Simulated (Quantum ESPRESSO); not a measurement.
**DyAl2Si2 with and without spin polarisation**

Aim: the moments that DyAl2Si2 holds when they start parallel.

Program: Quantum ESPRESSO 7.5. Level of theory: PBE; plane waves with SSSP 1.3 efficiency PBE potentials, no spin-orbit coupling. Results are calculated unless marked as measured.

Report form: the programs' logs are mostly left out.

### 1. Starting point

The structure is trigonal, space group P-3m1 (No. 164). Conventional cell: a = 4.185 Å, b = 4.185 Å, c = 6.569 Å, α = 90.00°, β = 90.00°, γ = 120.00°. Nearest to Dy lie 6 Si at 2.95 Å. Al has 4 Si at 2.50 to 2.54 Å nearest. Nearest to Si lie 4 Al at 2.50 to 2.54 Å and 3 Dy at 2.95 Å. Farther neighbours are not listed.

The cell comes from the Crystallography Open Database.

### 2. Start 1: ferro +

The signs are those of the starting moments on the seeded atoms, the atoms that are given a moment.

Input file pw.in:

```
&CONTROL
  calculation = 'scf'
  prefix = 'pwscf'
  outdir = './tmp'
  pseudo_dir = './pseudo'
  disk_io = 'nowf'
/
&SYSTEM
  ibrav = 0
  celldm(1) = 8
  nat = 5
  ntyp = 3
  ecutwfc = 50
  ecutrho = 400
  nbnd = 28
  occupations = 'smearing'
  smearing = 'gaussian'
  degauss = 0.01984463
  nspin = 2
  starting_magnetization(1) = 0.25
  starting_magnetization(2) = 0
  starting_magnetization(3) = 0
/
&ELECTRONS
  conv_thr = 1d-08
  electron_maxstep = 150
  mixing_beta = 0.3
  diagonalization = 'paro'
/
ATOMIC_SPECIES
Dy    162.5000 Dy.paw.z_20.atompaw.wentzcovitch.v1.2.upf
Al     26.9815 Al.pbe-n-kjpaw_psl.1.0.0.UPF
Si     28.0850 Si.pbe-n-rrkjus_psl.1.0.0.UPF
CELL_PARAMETERS alat
   0.9885629789449    0.0000000000000    0.0000000000000
  -0.4942814894724    0.8561206529981    0.0000000000000
   0.0000000000000    0.0000000000000    1.5517013640833
ATOMIC_POSITIONS crystal
Dy      0.0000000000    0.0000000000    0.0000000000
Al      0.3333333333    0.6666666667    0.6459000000
Al      0.6666666667    0.3333333333    0.3541000000
Si      0.3333333333    0.6666666667    0.2585000000
Si      0.6666666667    0.3333333333    0.7415000000
K_POINTS automatic
8 8 4 0 0 0
```

The run is started by

```
$ OMP_NUM_THREADS=1 mpirun -n 2 pw.x -nk 2 -in pw.in > pw.out
```

Wall time 5.6 min (2 MPI ranks of AMD EPYC 9R14 (Zen 4), shared host); peak memory 1.2 GiB; 11 min of CPU time.

Spin moment in the atom's sphere by atom:

| atom | spin moment in the atom's sphere (μB) |
| --- | --- |
| Dy1 | 4.67 |
| Al2 | -0.01 |
| Al3 | -0.01 |
| Si4 | -0.01 |
| Si5 | -0.01 |

Read from the output:

```
smearing term TS       : 0.4870 eV
magnetization          : 4.598 μB
absolute magnetization : 4.786 μB
final state            : ferromagnetic
```

### 3. Run 2, typed as no spin polarisation

pw.in, as its differences from that of step 2:

```diff
@@ -14,3 +14,3 @@
   ecutrho = 400
-  nbnd = 28
+  nbnd = 26
   occupations = 'smearing'
@@ -18,6 +18,2 @@
   degauss = 0.01984463
-  nspin = 2
-  starting_magnetization(1) = 0.25
-  starting_magnetization(2) = 0
-  starting_magnetization(3) = 0
 /
```

The job ended after 2.4 min (2 MPI ranks; peak memory 1.1 GiB; 4.7 min of CPU time).

Read from the output:

- smearing term TS: 0.8834 eV
- final state: non-magnetic (no spin polarisation)

### 4. Energies of the orders

An order is kept where moments of 0.15 μB or more survive with the typed signs; meshes match where a doubled cell samples the same k points as the first cell.

Orders:

| start | final state | typed order kept | energy over the lowest (meV a seeded atom) | largest site moment (μB) | net moment (μB a cell of the first run) | mesh matched | CPU time (s) |
| --- | --- | --- | --- | --- | --- | --- | --- |
| ferro + | ferromagnetic | yes | 0 | 4.67 | 4.598 | yes | 676.8 |
| no spin polarisation | non-magnetic | - | 3190 | 0 | 0 | yes | 282 |

### 5. The lowest state again, with its states saved

pw.in, as its differences from that of step 3:

```diff
@@ -5,3 +5,3 @@
   pseudo_dir = './pseudo'
-  disk_io = 'nowf'
+  disk_io = 'low'
 /
@@ -14,3 +14,3 @@
   ecutrho = 400
-  nbnd = 26
+  nbnd = 32
   occupations = 'smearing'
@@ -18,2 +18,6 @@
   degauss = 0.01984463
+  nspin = 2
+  starting_magnetization(1) = 0.25
+  starting_magnetization(2) = 0
+  starting_magnetization(3) = 0
 /
```

Elapsed: 5.4 min, on 2 MPI ranks; peak memory 1.2 GiB; 11 min of CPU time.

Numbers from this step:

```yaml
smearing_term_ts: 0.4870 eV
magnetization: 4.598 μB
absolute_magnetization: 4.786 μB
final_state: ferromagnetic
largest_moment: 4.670 μB
```

### 6. Another way to count moments

projwfc.x projects the saved states on orthogonalised atomic orbitals of the pseudopotential files.

It took 5.7 s on 2 MPI ranks; peak memory 0.59 GiB.

| atom | moment in the sphere (μB) | Löwdin moment (μB) | Löwdin charge (e) |
| --- | --- | --- | --- |
| Dy1 | 4.670 | 4.686 | 19.824 |
| Al2 | -0.008 | -0.025 | 2.749 |
| Al3 | -0.008 | -0.025 | 2.749 |
| Si4 | -0.010 | -0.011 | 4.266 |
| Si5 | -0.010 | -0.011 | 4.266 |

### 7. Summary of results

| Item | Value |
| --- | --- |
| state found | ferromagnetic (from ferro +) |
| largest site moment | 4.67 μB |
| state without moments | 3190 meV a seeded atom higher |

What this shows: The largest moment reads 4.67 μB in the sphere and 4.69 μB by Löwdin projection; a site moment hangs on how space is shared out. No opposed start was run, so this says nothing of the order that the crystal takes. Open 4f shells have many stationary orbital fillings, so the state need not be the lowest, and spin-only moments miss the orbital part. Without a U the 4f states are treated as itinerant, which they seldom are. The smearing is not Fermi–Dirac, so its width is no temperature.

[Logs and program files are shortened in this print: banners, set-up blocks, solver, clock and traceback lines can be left out without a mark of their own.]

[Logs are printed without paths, hosts, clocks, repeated set-up lines and the standing remarks that a program may print on its own settings, such as how far it seeks lower states.]

[Hosts, paths, dates, database ids (printed as entryN), source tags and the programs' standing remarks are cut or masked in the printed files.]

[Where a cell is said to come from a database of computed structures, the database is the Materials Project.]
